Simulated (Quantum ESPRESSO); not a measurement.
## CsBr (Pm-3m): phonons by linear response

Wanted: phonon bands, density of states and zone-centre response of CsBr (Pm-3m).

Calculated with Quantum ESPRESSO 7.5; DFT LDA, scalar-relativistic, plane waves, PseudoDojo norm-conserving pseudopotentials.

The database entry behind the starting cell differs from later determinations by our own check (0.1 to 0.3 % short, probably kX units), so it need not match the best structure at ambient conditions.

**1. Set-up**

The structure is cubic, space group Pm-3m (No. 221). The conventional cell has a = 4.286 Å, b = 4.286 Å, c = 4.286 Å, α = 90.00°, β = 90.00°, γ = 90.00°. Cs has 8 Br at 3.71 Å nearest. Nearest to Br lie 8 Cs at 3.71 Å. Farther neighbours and most contacts between anions are not listed.

**2. A probe with smearing**

A cheap run with smearing and empty bands tells whether the crystal has a gap, which decides between fixed occupations and smearing later on.

File probe.in:

```
&CONTROL
  calculation = 'scf'
  prefix      = 'x'
  outdir      = './tmp'
  pseudo_dir  = './pseudo'
  tprnfor     = .true.
  tstress     = .true.
  verbosity   = 'high'
/
&SYSTEM
  ibrav       = 1
  celldm(1)   = 8.09936617
  nat         = 2
  ntyp        = 2
  ecutwfc     = 53.0
  occupations = 'smearing'
  smearing    = 'gaussian'
  degauss     = 0.01
/
&ELECTRONS
  conv_thr         = 1.0d-07
  mixing_beta      = 0.7
  electron_maxstep = 100
/
ATOMIC_SPECIES
 Cs    132.9055  Cs.upf
 Br     79.9040  Br.upf
ATOMIC_POSITIONS crystal
 Cs     0.000000000   0.000000000   0.000000000
 Br     0.500000000   0.500000000   0.500000000
K_POINTS automatic
 4 4 4 0 0 0
```

Started as:

```console
$ OMP_NUM_THREADS=1 mpirun -n 4 pw.x -nk 4 -in probe.in > probe.out
```

Output:

```text
[banners, grids, parts of the stress and lines that vanish by symmetry left out]
Program PWSCF v.7.5
     bravais-lattice index     =            1
     lattice parameter (alat)  =       8.0994  a.u.
[...]
kinetic-energy cutoff     =      53.0000  Ry
     charge density cutoff     =     212.0000  Ry
     scf convergence threshold =      1.0E-07
[...]
Exchange-correlation= SLA  PW   NOGX NOGC
                           (   1   4   0   0   0   0   0)
[...]
48 Sym. Ops., with inversion, found
[...]
(     0          1          0      )
                  (     0          0          1      )
[...]
(  0.0000000  1.0000000  0.0000000 )
                  (  0.0000000  0.0000000  1.0000000 )
[...]
(     0         -1          0      )
                  (     0          0          1      )
[...]
(  0.0000000 -1.0000000  0.0000000 )
[...]
(     0          0          1      )
                  (     1          0          0      )
[...]
( -1.0000000  0.0000000  0.0000000 )
                  (  0.0000000  1.0000000  0.0000000 )
[...]
number of k points=    10  Gaussian smearing, width (Ry)=  0.0100
[...]
End of self-consistent calculation
[...]
the Fermi energy is     5.3803 ev
!    total energy              =     -78.70803494 Ry
[...]
convergence has been achieved in   6 iterations
[...]
atom    1 type  1   force =     0.00000000    0.00000000    0.00000000
     atom    2 type  2   force =     0.00000000    0.00000000    0.00000000
[...]
Total force =     0.000000     Total SCF correction =     0.000000
[...]
total   stress  (Ry/bohr**3)                   (kbar)     P=      -16.92
[...]
XML data file, charge density, pseudopotentials, collected wavefunctions

   JOB DONE.
```

Elapsed: 2.6 s, on 4 MPI ranks of Arm Neoverse V1, shared host.

Read from the output:

```yaml
volume_per_atom: 39.37 Å³
pressure: -1.692 GPa
gap_on_the_k_mesh: 4.132 eV
```

A gap of 4.1 eV opens on this mesh, so the crystal is taken as an insulator; the start stands at -1.7 GPa.

**3. Relaxing the cell and atoms**

The relaxation runs at a cutoff a fifth above that of the response, since stress converges more slowly with the basis than frequencies do. Forces and stress are brought to rest with tight thresholds.

File relax.in:

```
&CONTROL
  calculation   = 'vc-relax'
  prefix        = 'x'
  outdir        = './tmp'
  pseudo_dir    = './pseudo'
  tprnfor       = .true.
  tstress       = .true.
  forc_conv_thr = 2.0d-05
  etot_conv_thr = 1.0d-07
  nstep         = 40
/
&SYSTEM
  ibrav       = 1
  celldm(1)   = 8.09936617
  nat         = 2
  ntyp        = 2
  ecutwfc     = 64
  occupations = 'fixed'
  nbnd        = 10
/
&ELECTRONS
  conv_thr         = 1.0d-11
  mixing_beta      = 0.7
  electron_maxstep = 100
/
&IONS
/
&CELL
  press_conv_thr = 0.2
/
ATOMIC_SPECIES
 Cs    132.9055  Cs.upf
 Br     79.9040  Br.upf
ATOMIC_POSITIONS crystal
 Cs     0.000000000   0.000000000   0.000000000
 Br     0.500000000   0.500000000   0.500000000
K_POINTS automatic
 6 6 6 0 0 0
```

Started as:

```console
$ OMP_NUM_THREADS=1 mpirun -n 4 pw.x -nk 4 -in relax.in > relax.out
```

Output:

```text
[banners, grids, parts of the stress and lines that vanish by symmetry left out]
[banner, memory and clock lines left out]
Program PWSCF v.7.5

[...]
kinetic-energy cutoff     =      64.0000  Ry
     charge density cutoff     =     256.0000  Ry
     scf convergence threshold =      1.0E-11
[...]
energy convergence thresh.=      1.0E-07
     force convergence thresh. =      2.0E-05
     press convergence thresh. =      2.0E-01
     Exchange-correlation= SLA  PW   NOGX NOGC
                           (   1   4   0   0   0   0   0)
[...]
48 Sym. Ops., with inversion, found
[...]
number of k points=    20
[...]
c_bands:  2 eigenvalues not converged
[...]
End of self-consistent calculation
[...]
highest occupied, lowest unoccupied level (ev):     2.8331    6.9671
!    total energy              =     -78.70815397 Ry
[...]
convergence has been achieved in  10 iterations
[...]
atom    1 type  1   force =     0.00000000    0.00000000    0.00000000
     atom    2 type  2   force =     0.00000000    0.00000000    0.00000000
     Total force =     0.000000     Total SCF correction =     0.000000
[...]
total   stress  (Ry/bohr**3)                   (kbar)     P=      -16.98
[...]
number of bfgs steps    =   0
[...]
CELL_PARAMETERS (alat=  8.09936617)
[...]
ATOMIC_POSITIONS (crystal)
Cs               0.0000000000        0.0000000000        0.0000000000
Br               0.5000000000        0.5000000000        0.5000000000
[...]
New effective cutoffs (rho, wfc):  257.25   64.36
[...]
End of self-consistent calculation
[...]
highest occupied, lowest unoccupied level (ev):     2.9087    7.0748
!    total energy              =     -78.70866736 Ry
[...]
convergence has been achieved in   7 iterations
[...]
atom    1 type  1   force =     0.00000000    0.00000000    0.00000000
     atom    2 type  2   force =     0.00000000    0.00000000    0.00000000
     Total force =     0.000000     Total SCF correction =     0.000000
[...]
total   stress  (Ry/bohr**3)                   (kbar)     P=      -15.95
[...]
number of bfgs steps    =   1
[...]
WARNING: bfgs curvature condition failed, Theta= 0.857
[...]
CELL_PARAMETERS (alat=  8.09936617)
[...]
ATOMIC_POSITIONS (crystal)
Cs               0.0000000000        0.0000000000        0.0000000000
Br               0.5000000000        0.5000000000        0.5000000000
[...]
New effective cutoffs (rho, wfc):  259.50   64.93
[...]
End of self-consistent calculation
[...]
highest occupied, lowest unoccupied level (ev):     3.0243    7.2396
!    total energy              =     -78.70936961 Ry
[...]
convergence has been achieved in   9 iterations
[...]
atom    1 type  1   force =     0.00000000    0.00000000    0.00000000
     atom    2 type  2   force =     0.00000000    0.00000000    0.00000000
     Total force =     0.000000     Total SCF correction =     0.000000
[...]
total   stress  (Ry/bohr**3)                   (kbar)     P=      -14.28
[...]
number of bfgs steps    =   2
[...]
CELL_PARAMETERS (alat=  8.09936617)
[...]
ATOMIC_POSITIONS (crystal)
[...]
New effective cutoffs (rho, wfc):  262.93   65.78
[...]
End of self-consistent calculation
[...]
Total force =     0.000000     Total SCF correction =     0.000000
[...]
total   stress  (Ry/bohr**3)                   (kbar)     P=       -6.68
[...]
number of bfgs steps    =   4
[...]
CELL_PARAMETERS (alat=  8.09936617)
[...]
ATOMIC_POSITIONS (crystal)
[...]
New effective cutoffs (rho, wfc):  275.41   68.91
[...]
highest occupied, lowest unoccupied level (ev):     3.8732    8.3943
!    total energy              =     -78.71157902 Ry
[...]
convergence has been achieved in   9 iterations
[...]
atom    1 type  1   force =     0.00000000    0.00000000    0.00000000
     atom    2 type  2   force =     0.00000000    0.00000000    0.00000000
     Total force =     0.000000     Total SCF correction =     0.000000
[...]
total   stress  (Ry/bohr**3)                   (kbar)     P=        1.13
[...]
number of bfgs steps    =   5
[...]
CELL_PARAMETERS (alat=  8.09936617)
[...]
ATOMIC_POSITIONS (crystal)
[...]
New effective cutoffs (rho, wfc):  274.37   68.65
[...]
highest occupied, lowest unoccupied level (ev):     3.8165    8.3485
!    total energy              =     -78.71158848 Ry
[...]
convergence has been achieved in   7 iterations
[...]
atom    1 type  1   force =     0.00000000    0.00000000    0.00000000
     atom    2 type  2   force =     0.00000000    0.00000000    0.00000000
     Total force =     0.000000     Total SCF correction =     0.000000
[...]
total   stress  (Ry/bohr**3)                   (kbar)     P=       -0.08
[...]
number of bfgs steps    =   6
[...]
CELL_PARAMETERS (alat=  8.09936617)
[...]
ATOMIC_POSITIONS (crystal)
[...]
New effective cutoffs (rho, wfc):  274.44   68.66
[...]
End of self-consistent calculation
[...]
highest occupied, lowest unoccupied level (ev):     3.8204    8.3516
!    total energy              =     -78.71158853 Ry
[...]
convergence has been achieved in   6 iterations
[...]
atom    1 type  1   force =     0.00000000    0.00000000    0.00000000
     atom    2 type  2   force =     0.00000000    0.00000000    0.00000000
     Total force =     0.000000     Total SCF correction =     0.000000
[...]
total   stress  (Ry/bohr**3)                   (kbar)     P=       -0.00
[...]
bfgs converged in   8 scf cycles and   7 bfgs steps
[...]
End of BFGS Geometry Optimization
     Final enthalpy           =     -78.7115885328 Ry
     File ./tmp/x.bfgs deleted, as requested
[...]
CELL_PARAMETERS (alat=  8.09936617)
[...]
ATOMIC_POSITIONS (crystal)
Cs               0.0000000000        0.0000000000        0.0000000000
Br               0.5000000000        0.5000000000        0.5000000000
[...]
Final scf calculation at the relaxed structure.
[...]
kinetic-energy cutoff     =      64.0000  Ry
     charge density cutoff     =     256.0000  Ry
     scf convergence threshold =      1.0E-13
[...]
press convergence thresh. =      2.0E-01
     Exchange-correlation= SLA  PW   NOGX NOGC
                           (   1   4   0   0   0   0   0)
[...]
48 Sym. Ops., with inversion, found
[...]
number of k points=    20
[...]
c_bands:  1 eigenvalues not converged
     c_bands:  2 eigenvalues not converged
     c_bands:  1 eigenvalues not converged
     c_bands:  2 eigenvalues not converged
[...]
End of self-consistent calculation
[...]
highest occupied, lowest unoccupied level (ev):     3.8204    8.3516
!    total energy              =     -78.71158105 Ry
[...]
convergence has been achieved in  11 iterations
[...]
atom    1 type  1   force =     0.00000000    0.00000000    0.00000000
     atom    2 type  2   force =     0.00000000    0.00000000    0.00000000
     Total force =     0.000000     Total SCF correction =     0.000000
[...]
total   stress  (Ry/bohr**3)                   (kbar)     P=       -0.00
[...]
XML data file, charge density, pseudopotentials, collected wavefunctions
```

It took 42 s on 4 MPI ranks.

Step by step:

```tsv
step	energy less that of the first step (eV)	largest force (eV/Å)	pressure (GPa)	volume (Å³)
1	0.0000	0.0000	-1.70	78.73
2	-0.0070	0.0000	-1.59	78.05
3	-0.0165	0.0000	-1.43	77.04
4	-0.0287	0.0000	-1.15	75.54
5	-0.0413	0.0000	-0.67	73.32
6	-0.0466	0.0000	0.11	70.46
7	-0.0467	0.0000	-0.01	70.86
8	-0.0467	0.0000	0.00	70.83
9	-0.0466	0.0000	0.00	70.83
```

```tsv
conventional cell, symmetrised	before	after	change
a (Å)	4.286	4.138	-3.5 %
b (Å)	4.286	4.138	-3.5 %
c (Å)	4.286	4.138	-3.5 %
volume (Å³/atom)	39.37	35.42	-10.0 %
```

The relaxed structure:

```cif
data_structure
_symmetry_space_group_name_H-M 'P 1'
_symmetry_Int_Tables_number 1
_cell_length_a 4.1376
_cell_length_b 4.1376
_cell_length_c 4.1376
_cell_angle_alpha 90.000
_cell_angle_beta 90.000
_cell_angle_gamma 90.000
_cell_volume 70.83
loop_
_atom_site_label
_atom_site_type_symbol
_atom_site_fract_x
_atom_site_fract_y
_atom_site_fract_z
_atom_site_occupancy
Cs1 Cs 0.00000 0.00000 0.00000 1
Br2 Br 0.50000 0.50000 0.50000 1
```

The last row of the table of steps is pw.x's closing run on a basis chosen anew for the final cell, so its energy can jump.

Numbers from this step:

```
volume per atom   : 35.42 Å³
pressure          : 0 GPa
gap on the k-mesh : 4.531 eV
```

The volume changes by -10.0 % from the cell with which this run began.

**4. Self-consistent run for the response**

The response is built on this ground state, so it is converged far tighter than an energy would need. With a gap, occupations are fixed, which also allows the response to an electric field.

File scf.in:

```
&CONTROL
  calculation = 'scf'
  prefix      = 'x'
  outdir      = './tmp'
  pseudo_dir  = './pseudo'
  tprnfor     = .true.
  tstress     = .true.
/
&SYSTEM
  ibrav       = 1
  celldm(1)   = 7.81894285
  nat         = 2
  ntyp        = 2
  ecutwfc     = 53.0
  occupations = 'fixed'
  nbnd        = 10
/
&ELECTRONS
  conv_thr         = 1.0d-12
  mixing_beta      = 0.7
  electron_maxstep = 100
/
ATOMIC_SPECIES
 Cs    132.9055  Cs.upf
 Br     79.9040  Br.upf
ATOMIC_POSITIONS crystal
 Cs     0.000000000   0.000000000   0.000000000
 Br     0.500000000   0.500000000   0.500000000
K_POINTS automatic
 8 8 8 0 0 0
```

Started as:

```console
$ OMP_NUM_THREADS=1 mpirun -n 4 pw.x -nk 4 -in scf.in > scf.out
```

Output:

```text
[banners, grids, parts of the stress and lines that vanish by symmetry left out]
[banner, memory and clock lines left out]
Program PWSCF v.7.5

[...]
kinetic-energy cutoff     =      53.0000  Ry
     charge density cutoff     =     212.0000  Ry
     scf convergence threshold =      1.0E-12
[...]
Exchange-correlation= SLA  PW   NOGX NOGC
                           (   1   4   0   0   0   0   0)
[...]
48 Sym. Ops., with inversion, found
[...]
number of k points=    35
[...]
End of self-consistent calculation
[...]
highest occupied, lowest unoccupied level (ev):     3.8204    8.3516
!    total energy              =     -78.71156818 Ry
[...]
convergence has been achieved in  11 iterations
[...]
atom    1 type  1   force =     0.00000000    0.00000000    0.00000000
     atom    2 type  2   force =     0.00000000    0.00000000    0.00000000
     Total force =     0.000000     Total SCF correction =     0.000000
[...]
total   stress  (Ry/bohr**3)                   (kbar)     P=       -0.01
[...]
XML data file, charge density, pseudopotentials, collected wavefunctions
```

The job ended after 7.5 s (4 MPI ranks).

Read from the output:

```
pressure : -0.001 GPa
```

The cell stands at -0.001 GPa, close enough for phonons.

(Part 1 of 5 ends here.)

[Host names and launcher messages were left out of these logs when they were recorded.]

[Logs are printed without paths, hosts, clocks, repeated set-up lines and the standing remarks that a program may print on its own settings, such as how far it seeks lower states.]

[Hosts, paths, dates, database ids (printed as entryN), source tags and the programs' standing remarks are cut or masked in the printed files.]
